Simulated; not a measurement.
# AlN (P6_3mc): V_N-Cd_Al, q = 0, part 2 of 2

One charge state (0) of a complex in AlN (P6_3mc), run in a cell of 72 host atoms with 1 site emptied and Cd put on another atom's site.

Plane-wave PAW DFT, r2SCAN; relaxation and single points of a defect supercell.

So far: Starting point; Relaxation, r2SCAN.

**3. Single point**

Level of this step: plane-wave PAW DFT, r2SCAN; single point of a neutral defect supercell on the structure relaxed with r2SCAN; PAW set soft_1.

Defect states can disperse in a cell of this size, so the energy is taken again at a 2×2×2 shifted mesh, on the relaxed structure. This run also reports how far each state near the gap is spread, and the spin density at the nuclei.

The sampling is now a 2×2×2 shifted mesh.

The input, q0_M2.point/input.yaml:

```yaml
crystal:
  checkpoint: "../q0_M2.relax.run"
  host: checkpoint
basis:
  ecutwfc: 500
  xc_grid: 2
hamiltonian:
  xc: r2scan
  pseudopotentials: { kind: paw, paw: { folder: soft_1 } }
kpoints:
  mp_grid: { grid: [2, 2, 2], shift: [0.5, 0.5, 0.5] }
magnetization:
  spin_polarized: true
  initial_magnetization: 2
  spin_locking: { lock_magnetization: hard }
scf:
  occupations: { method: fermi_dirac, width: 0.01 }
  max_iter: 80
output:
  forces: true
  eigenvalues: true
  charged_corrections:
    epsilon: [4.49, 4.49, 4.72]
    static_epsilon: [8.15, 8.15, 9.65]
    defect_position: [0.666667, 0.5, 0.47]
  eigenstates: { localisation: true }
  populations: true
  efg: {}
  band_densities: [{ bands: [v1, v1] }, { bands: [c1, c1] }]
  write_density: true
  write_potential: true
  volumetric_format: npy
  elf: true
checkpoint:
  read: "../q0_M2.relax.run"
  write: "../q0_M2.point.run"
  compress: false
  write_wavefunctions: false
  write_every: 100000
```

Launch:

```
$ dft run input.yaml --threads 8 --pin off --max-ram 15073MiB --backend cpu --events-out ev --progress --plain --runs-dir out
```

Numbers of over 12 decimals in the logs are rounded to 6 here.

What it wrote:

```text
[...]
crystal.checkpoint: the structure is that of <dir>, a `relax` run, at its step 7: its result, under r2scan at a charge of 0 e; 71 atoms read, 0 with a starting moment; crystal.structure_sha256 for this input is
Cd: output.efg is read without spin–orbit coupling, which moves field gradients at and beside such atoms by some per cent and up to a factor of two; PAW files take it under magnetization.noncollinear and magnetization.spin_orbit
[...]
Crystal: 71 atoms, lattice volume = 748.907 Å³
Basis set: ecut = 500 eV, 18913 PW (Γ), exchange–correlation on 144×144×150 points (8 copies of the dense FFT grid, shifted against one another)
Bands: 222, of which v1, the nominal top of the filled ones, is band 150 counted from 1 (149 counted from 0)
Symmetry: 1 space group operations
[...]
k-points: 4 of 8 (time reversal used)
[...]
Stability of the state it starts from, as read at its close in the collinear treatment: not read, because the mixer in use, unlike msr1, does not test its closes by its own steps (another_mixer); its run was given moments
Starting moments: Σ|m| = 2 μB on 71 of 71 sites; this step starts from the density that it was given
[...]
SCF iter  11: F=-40757.748623 eV  HF=-40757.748623 eV  |F-HF|=1.94e-9  |Δ(HF+E_count)|=   1.06e-8  Δρ=6.75e-7 (↑6.20e-7 ↓6.75e-7)  dr2=8.63e-9  dr2_τ=6.86e-11  dr2_m=2.05e-10  M=2.000 μB ∫|m|=2.116 μB  ethr=1.10e-11  ⟨swp⟩=6.9  Hψ=7918  notcnv=0
SCF 1 converged in 11 iterations: F = -40757.748623 eV  dr2 = 8.63e-9
[...]
this state was not tested for a lower state beside it, because the mixer in use, unlike msr1, does not test its closes by its own steps (another_mixer; see scf.mixing.algorithm and scf.lower_state_search)
SCF converged after 11 iterations
Magnetization: 2.0000 μB (151.0000 up, 149.0000 down)
Absolute magnetization: 2.1285 μB (∫|ρ↑−ρ↓|, with the PAW one-centre terms)
[...]
Per-site moments (μB) at R_I (Å): [(8.786263283664891e-5, 0.777200), (0.000111332, 0.777490), (0.036813, 0.761260), [... 68 left out ...]
Free energy (F): -40757.748623 eV
[...]
Internal energy: -40757.748623 eV  (E = F + TS)
E sigma→0 (E₀):  -40757.748623 eV
Fermi energy:    9.606400 (↑ 11.237107, ↓ 7.951427) eV
[...]
--- Forces (eV/Å), atoms counted from 1 ---
  atom   1  Al     0.05740702     0.00360375    -0.06232420
  atom   2  Al    -0.07849213     0.01214536    -0.01435674
  [... 23 atoms left out ...]
  atom  26  Al     0.08221245     0.02666391    -0.02627387
  atom  27  N      0.00991523    -0.04203522     0.04895778
  [... 5 atoms left out ...]
  atom  33  Al     0.00519126    -0.13446185    -0.00494319
  atom  34  Al    -0.02138790     0.05284439     0.03750602
  [... 1 atom left out ...]
  atom  36  Al     0.00580394    -0.00135944    -0.06481041
  [... 20 atoms left out ...]
  atom  57  Cd    -0.02066253     0.01536611    -0.02641300
  atom  58  N      0.08128365    -0.04751414     0.01407820
  atom  59  N     -0.03740090     0.03519403     0.01439256
  [... 3 atoms left out ...]
  atom  63  N     -0.03926284     0.03337393     0.10821243
  [... 2 atoms left out ...]
  atom  66  N     -0.00931771    -0.04811192     0.05962256
  [... 5 atoms left out ...]
  max |Σ_I F_I| component: 7.42e-3 eV/Å
--- PAW observables at the nuclei: V_zz in 10²¹ V/m², potentials from the cell's mean, atoms counted from 1 ---
  [... 50 lines on atoms farther from the defect left out ...]
  atom  26  Al V_zz =    +4.842848   η = 0.2470   by run symmetry: allowed
            electrostatic potential = -1230.513935 V   contact ρ = 10109.550340 e/Å³   contact ρ_s (e/Å³): all electrons +1.361257, valence +1.307559
  atom  27  N  V_zz =    +1.286265   η = 0.6119   by run symmetry: allowed
[...]
atom  33  Al V_zz =    +4.510597   η = 0.3013   by run symmetry: allowed
[...]
atom  34  Al V_zz =    +5.481807   η = 0.1515   by run symmetry: allowed
[...]
atom  36  Al V_zz =    -1.229779   η = 0.7801   by run symmetry: allowed
[...]
atom  57  Cd V_zz =   +10.428103   η = 0.2188   by run symmetry: allowed
[...]
atom  58  N  V_zz =    +1.854894   η = 0.4219   by run symmetry: allowed
[...]
atom  59  N  V_zz =    -0.350802   η = 0.4886   by run symmetry: allowed
[...]
atom  63  N  V_zz =    +2.600361   η = 0.0545   by run symmetry: allowed
[...]
atom  66  N  V_zz =    +1.695121   η = 0.4109   by run symmetry: allowed
[...]
--- Band table (eV; the first three rows and the last of 8) ---
[...]
[... further k-points left out ...]
--- Löwdin populations: 71 sites ---
  site symbol       q [e]    m [muB]
     0     Al      1.8583     0.0016
     1     Al      1.8594     0.0038
  [... 23 atoms left out ...]
    25     Al      2.1157     0.3346
    26      N      6.0502     0.0266
  [... 5 atoms left out ...]
    32     Al      2.1890     0.4119
    33     Al      2.0919     0.2856
  [... 1 atom left out ...]
    35     Al      1.9169     0.0055
  [... 20 atoms left out ...]
    56     Cd     18.5140     0.0679
    57      N      6.1474     0.0318
    58      N      6.0725     0.0821
  [... 3 atoms left out ...]
    62      N      6.1069     0.0980
  [... 2 atoms left out ...]
    65      N      6.1466     0.0543
  [... 5 atoms left out ...]
  spilling = 0.008666 (of n_electrons = 300.000000)
--- Band densities, each state counted as filled ---
  window                                       electrons  max residual (eV)  cut levels
  bands: [v1, v1]                    1.000000 + 1.000000             6.8e-5           0
  bands: [c1, c1]                    1.000000 + 1.000000             8.0e-5           0
```

Elapsed: 96 s, on 8 threads of Arm Neoverse V2, shared host; peak memory 7.5 GiB.

The column dr2 measures how far the density is from self-consistency, as an energy; F and HF (Harris–Foulkes) agree once it is small.

Under r2SCAN at a 2×2×2 shifted mesh the largest force component on this structure is 0.13 eV/Å, so it isn't at rest in these settings.

From eigenstates.tsv, first k-point; energies on the run's zero. The participation number counts the atoms that a state is spread over, of 71; bands count from 0.

| spin | band | energy (eV) | occupation | participation | largest share on | share |
| --- | --- | --- | --- | --- | --- | --- |
| down | 143 | 6.613 | 1.00 | 38.5 | N62 | 0.06 |
| down | 144 | 6.638 | 1.00 | 39.9 | N42 | 0.05 |
| down | 145 | 6.726 | 1.00 | 31.0 | N58 | 0.09 |
| down | 146 | 6.766 | 1.00 | 34.1 | N66 | 0.07 |
| down | 147 | 7.243 | 1.00 | 8.0 | N58 | 0.27 |
| down | 148 | 7.429 | 1.00 | 8.9 | N63 | 0.21 |
| down | 149 | 8.625 | 0.00 | 10.5 | Cd57 | 0.21 |
| down | 150 | 12.167 | 0.00 | 13.6 | Al26 | 0.19 |
| down | 151 | 12.292 | 0.00 | 17.2 | Al33 | 0.13 |
| down | 152 | 12.480 | 0.00 | 15.5 | Al34 | 0.15 |
| down | 153 | 13.059 | 0.00 | 66.4 | Al26 | 0.02 |
| up | 145 | 6.692 | 1.00 | 34.1 | N58 | 0.07 |
| up | 146 | 6.742 | 1.00 | 34.2 | N66 | 0.06 |
| up | 147 | 7.119 | 1.00 | 10.0 | N58 | 0.27 |
| up | 148 | 7.269 | 1.00 | 10.2 | N66 | 0.25 |
| up | 149 | 7.392 | 1.00 | 15.7 | N63 | 0.13 |
| up | 150 | 10.615 | 1.00 | 10.6 | Al33 | 0.18 |
| up | 151 | 11.730 | 0.00 | 11.2 | Al34 | 0.19 |
| up | 152 | 12.002 | 0.00 | 13.4 | Cd57 | 0.18 |
| up | 153 | 13.020 | 0.00 | 66.5 | Al26 | 0.02 |
| up | 154 | 13.093 | 0.00 | 62.3 | Al33 | 0.04 |
| up | 155 | 13.324 | 0.00 | 64.8 | Al26 | 0.03 |

Under r2SCAN at the first k-point of a 2×2×2 shifted mesh, the highest filled state is spin up, spread over 11 of 71 atoms, and the lowest empty one, 1.99 eV below it, is spin down, spread over 10 of 71 atoms.

Valence electrons by atom (Löwdin), nearest atoms first, with the excess over far atoms of the same element, which can also hold differences between inequivalent host sites (the log counts sites from 0):

| atom | distance from the centre (Å) | electrons | excess |
| --- | --- | --- | --- |
| Cd57 | 0.60 | 18.514 | - |
| Al34 | 2.47 | 2.092 | 0.229 |
| N63 | 2.51 | 6.107 | 0.035 |
| Al26 | 2.53 | 2.116 | 0.252 |
| N58 | 2.55 | 6.147 | 0.076 |
| N66 | 2.56 | 6.147 | 0.075 |
| Al33 | 2.58 | 2.189 | 0.326 |
| Al36 | 2.98 | 1.917 | 0.054 |

The largest moments in the atoms' spheres: N63 0.07, N59 0.07, Cd57 0.05, N32 0.05, N39 0.05, N66 0.04 μB.

Contact couplings A = (2/3) μ0 ge μB gN μN ρs / (2S h), for each element's most abundant magnetic isotope:

| atom | isotope | distance from the centre (Å) | contact spin density (e/Å³) | A (MHz) |
| --- | --- | --- | --- | --- |
| Cd57 | 111Cd | 0.60 | 6.30 | -444.1 |
| Al33 | 27Al | 2.58 | 1.66 | 143.5 |
| Al26 | 27Al | 2.53 | 1.36 | 117.6 |
| Al34 | 27Al | 2.47 | 0.664 | 57.3 |
| N59 | 14N | 3.06 | 0.576 | 13.8 |
| N32 | 14N | 3.34 | 0.465 | 11.1 |
| Al18 | 27Al | 3.90 | 0.122 | 10.5 |
| Al61 | 27Al | 4.87 | 0.112 | 9.7 |
| N39 | 14N | 3.29 | 0.391 | 9.4 |
| N35 | 14N | 3.68 | 0.345 | 8.3 |

Spin density in the ab plane at fractional z = 0.470, through the centre, with atoms of Al and N and Cd within 0.45 Å of it.

Ten even steps from '0' (0.00 e/Å³) to '9' (0.11 e/Å³), each cell a mean:
```
00000000000000000000000000
00000000000000000000000000
10000000000000000000000001
00000000000000110000000021
00000000000001100000001000
00000000000000120000013100
00000000000001210000001000
00000000000000000000000000
00000000000000001110000000
00000000000000122211011000
00000000000013443134110000
00000000000146652263000000
00001112002588742110000001
00001131014798742110001011
00000110026899742100000000
00000000136998531000000000
00000000136875310000000000
00000000023321000000000000
00000000000000000000000000
00000022000000110000000000
00000153100001210000000000
00000110000000100000000000
00001100000000100000000000
00001000000000000000000000
```
Columns run along a (9.3 Å), rows up along b (9.3 Å). Atoms in or near the plane, at fractional coordinates: Al at (0.11, 0.22), N at (0.22, 0.11), Al at (0.11, 0.55), N at (0.22, 0.44), Al at (0.11, 0.89), N at (0.22, 0.78), Al at (0.43, 0.21), N at (0.55, 0.11), Al at (0.44, 0.55), Al at (0.44, 0.89), N at (0.55, 0.77), Al at (0.78, 0.22), N at (0.89, 0.11), Cd at (0.74, 0.54) and more.

Valence density in the ab plane at fractional z = 0.470, through the centre, with atoms of Al and N and Cd within 0.45 Å of it. It is the smooth field of the valence electrons, not physical close to the nuclei.

Values in e/Å³, 13 rows by 16 columns, each cell a mean:
```
 0  0  0  0  0  0  0  0  0  0  0  0  0  0  0  0
 0  0  0  1  1  1  0  0  0  1  1  0  0  0  1  1
 0  0  1  3  2  1  0  1  2  3  1  0  0  1  3  1
 0  0  1  2  1  0  0  1  2  1  0  0  0  1  1  0
 0  0  0  0  0  0  0  0  0  0  0  1  2  1  0  0
 0  0  0  0  0  0  0  0  0  0  1  9 13  2  0  0
 0  0  1  2  2  1  0  0  0  0  3 11  6  1  1  1
 0  0  1  2  1  0  0  0  0  0  1  1  0  1  2  1
 0  0  1  1  0  0  0  0  0  0  0  0  0  1  1  0
 0  0  0  0  0  0  0  0  0  0  0  0  0  0  0  0
 0  0  0  1  1  1  0  0  1  2  1  0  0  1  1  1
 0  0  1  3  2  0  0  1  3  2  1  0  0  2  3  1
 0  0  1  1  0  0  0  1  1  1  0  0  0  1  1  0
```
Columns run along a (9.3 Å), rows up along b (9.3 Å). Atoms in or near the plane, at fractional coordinates: Al at (0.11, 0.22), N at (0.22, 0.11), Al at (0.11, 0.55), N at (0.22, 0.44), Al at (0.11, 0.89), N at (0.22, 0.78), Al at (0.43, 0.21), N at (0.55, 0.11), Al at (0.44, 0.55), Al at (0.44, 0.89), N at (0.55, 0.77), Al at (0.78, 0.22), N at (0.89, 0.11), Cd at (0.74, 0.54) and more.

ELF in the ab plane at fractional z = 0.470, through the centre, with atoms of Al and N and Cd within 0.45 Å of it. It is the smooth field of the valence electrons, not physical close to the nuclei.

Ten even steps from '_' (0.02) to '@' (0.87), each cell a mean:
```
....--++##++::..__..::==****==..____..--++**++::....
++::______..--====--..______::======::______..==****
%%--____::##%%%%%%##..____==%%%%%%%%++____..##@@@@@@
@@--__--%%@@@@@@@@%%..__++@@@@@@@@@@**__..##@@@@%%@@
%%::::%%@@##**@@@@##..==@@@@####@@@@==..**@@@@**%%@@
==..++@@@@**##@@%%--::##@@%%++##@@**::--##@@%%%%@@%%
..::**@@@@@@@@##==..--##@@@@%%%%**::..--++##%%%%##==
__::**@@@@@@##--..__--##@@@@@@##--......::::----::__
__..--****++::......::++####**--....::::::::....____
--..______..--====--..__..::----::::--++**==::..::--
%%--____::##%%%%%%##..____::==--::--**@@%%==::--**%%
@@==__::%%@@@@@@@@%%::__--**++--::==%%@@++::--##@@@@
@@--::##@@%%**%%@@##--==####==::::==++==::--%%%%%%@@
**::==%%@@****%%%%++++##%%##==::::----::--##%%**%%@@
::..++%%@@@@@@##==--**%%%%##++--::::..::**@@@@@@%%##
__..++@@@@@@##--..--**%%@@%%++::......--##@@@@@@**::
__..--**##++::....--**##**++==::......::++##**==::..
==..______..--====++--....::++++++==::______..::--==
%%--____::##%%%%%%##..__..**%%%%%%%%++____..++%%%%%%
@@--__--%%@@@@@@@@##..__**@@@@%%@@@@**__..##@@@@@@@@
%%::::%%@@%%**@@@@**..++@@@@****@@@@==..**@@%%**%%@@
++..++@@@@++**@@%%--::##@@##++%%@@**::--%%@@****%%@@
....**%%@@@@@@%%==..--##@@@@@@@@**::..++%%@@@@@@%%++
__..++%%@@@@##--..__--##@@@@@@**::__..==%%@@@@%%==..
```
Columns run along a (9.3 Å), rows up along b (9.3 Å). Atoms in or near the plane, at fractional coordinates: Al at (0.11, 0.22), N at (0.22, 0.11), Al at (0.11, 0.55), N at (0.22, 0.44), Al at (0.11, 0.89), N at (0.22, 0.78), Al at (0.43, 0.21), N at (0.55, 0.11), Al at (0.44, 0.55), Al at (0.44, 0.89), N at (0.55, 0.77), Al at (0.78, 0.22), N at (0.89, 0.11), Cd at (0.74, 0.54) and more.

From the caveats of place-levels on the r2SCAN run of this state at a 2×2×2 shifted mesh, each cut to its opening words:

- charge 0 (2 μB): the far atoms show a dipole or second moment of the defect's charge, for which the correction takes or leaves out 0.068 eV: further moments aren't read, and [...]
- charge 0 (2 μB): its moments are held at its close (magnetization.spin_locking), by a field of 1.135 eV a Bohr magneton, and its energy and levels are of the state that this [...]
- charge 0 (2 μB): flagged: stability check not made

**4. Results**

```yaml
charge: 0
total_moment: 2.00 μB, locked in the input
energy_over_the_lowest_state_of_this_charge_uncorrected: 3.19 eV
energy_gained_in_the_first_finished_relaxation_of_this_state_as_set_up: 4.63 eV, from the randomly displaced start
largest_displacement_from_the_ideal_sites: 0.35 Å
atoms_nearest_to_the_centre: Cd 0.60, Al 2.47, N 2.51, Al 2.53, N 2.55, N 2.56, Al 2.58 Å
highest_filled_state_at_the_first_k_point: spin up, spread over 11 of 71 atoms
lowest_empty_state_at_the_first_k_point: 1.99 eV below it, spin down, spread over 10 of 71 atoms
largest_contact_hyperfine_coupling: -444 MHz (111Cd, Cd57)
```

In words: At charge 0 the cell relaxes by 4.63 eV from its start (a figure that depends in part on that start) in its first finished relaxation; after the last one (r2SCAN) atoms stand up to 0.35 Å from the ideal sites; at the first k-point the highest filled state is spread over 11 of 71 atoms and the lowest empty one lies 1.99 eV below it. place-levels (r2SCAN) holds charge 0 at 0 μB (lowest) and 2 μB (3.11 eV over the lowest), and puts (+1/0) at 0.59 eV and (0/−1) at 4.30 eV above the valence top, with a gap of 4.88 eV. Another run of this charge, with another spin or start, lies 3.19 eV lower under r2SCAN at a 2×2×2 shifted mesh, so this is not the ground state. The energy fell by 4.634 eV from the randomly displaced start; against the sites as typed, Cd57 ends farthest off, by 0.35 Å, once the mean shift is taken out. What this leaves open: r2SCAN makes the gap too small and tends to spread out bound carriers; spin–orbit coupling, which can matter with heavy atoms, is left out; force components of up to 0.13 eV/Å remain in a run at the final settings.

[Logs are printed without paths, hosts, clocks, repeated set-up lines and the standing remarks that a program may print on its own settings, such as how far it seeks lower states.]

[Hosts, paths, dates, database ids (printed as entryN), source tags and the programs' standing remarks are cut or masked in the printed files.]

[A defect's name tells the site on which it was built; relaxed atoms can leave that site.]

[For some hosts the program warned that the k-mesh of the response run may be too coarse for force constants and the static dielectric constant; such warnings are not shown here.]
